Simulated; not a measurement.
Planning a GW calculation on GeAs (P-1).

The cell holds 12 atoms: 6 Ge and 6 As. Its edges and angles: a = 3.810 Å, b = 7.669 Å, c = 9.322 Å, α = 81.7°, β = 90.0°, γ = 75.6°.

```xyz
12
Lattice="3.8100 0.0014 -0.0012 1.9021 7.4186 -0.3943 0.0023 1.8711 9.1324" Properties=species:S:1:pos:R:3 pbc="T T T"
Ge    1.9039    4.0959    1.7663
Ge    3.8106    5.1952    6.9706
Ge    1.9045    1.9797    0.5722
Ge    3.8099    7.3114    8.1646
Ge    3.8106    1.7983    3.6963
Ge    1.9038    7.4929    5.0406
As    3.8080    5.6092    1.4675
As    1.9064    3.6819    7.2694
As    3.8104    0.7067    1.4607
As    1.9041    8.5844    7.2761
As    1.9052    3.3160    4.0769
As    3.8092    5.9751    4.6599
```

The structure was relaxed with LDA. The runs that relaxed it are not among those shown. PAW set soft_2, made with PBE.

Runs so far (start LDA, default PAW files, 4×4×2 mesh). Times are wall times on 1 × NVIDIA H100 80GB HBM3 (shared by 6 runs) with 3 threads of AMD EPYC 7R13 (Zen 3), shared host, good to a factor of about two.

```tsv
bands summed	cutoff (eV)	gap on the mesh (eV)	time
231	39	0.395	37 s
495	78	0.480	72 s
```

What should the next rung give, with 965 bands and screening to 130 eV, and where is the limit?

The error falls about as one over the bands when the cutoff rises with them. A line through the two highest rungs given predicts 0.516 eV; the run gave 0.502 eV, close to it. The two highest rungs put the limit near 0.526 eV, the pair below near 0.554 eV; their difference is a rough measure of what is unsettled in bands and cutoff; the mesh is a separate error.

Gaps are over the mesh's points; an edge off the mesh would be missed. Limits: not at the basis limit; screening runs away on this mesh; no spin-orbit coupling; coarse k mesh.

[Paths, hosts, dates, memory and timing lines, banners, echoed tables and standing remarks are left out of the program output.]

[Logs are printed without paths, hosts, clocks, repeated set-up lines and the standing remarks that a program may print on its own settings, such as how far it seeks lower states.]

[Runs of the session that timed out or met a known fault of the program may be left out.]

[Cells called generated may have been cut or substituted from an entry of the Crystallography Open Database or the Materials Project.]

[Hosts, paths, dates, database ids (printed as entryN), source tags and the programs' standing remarks are cut or masked in the printed files.]
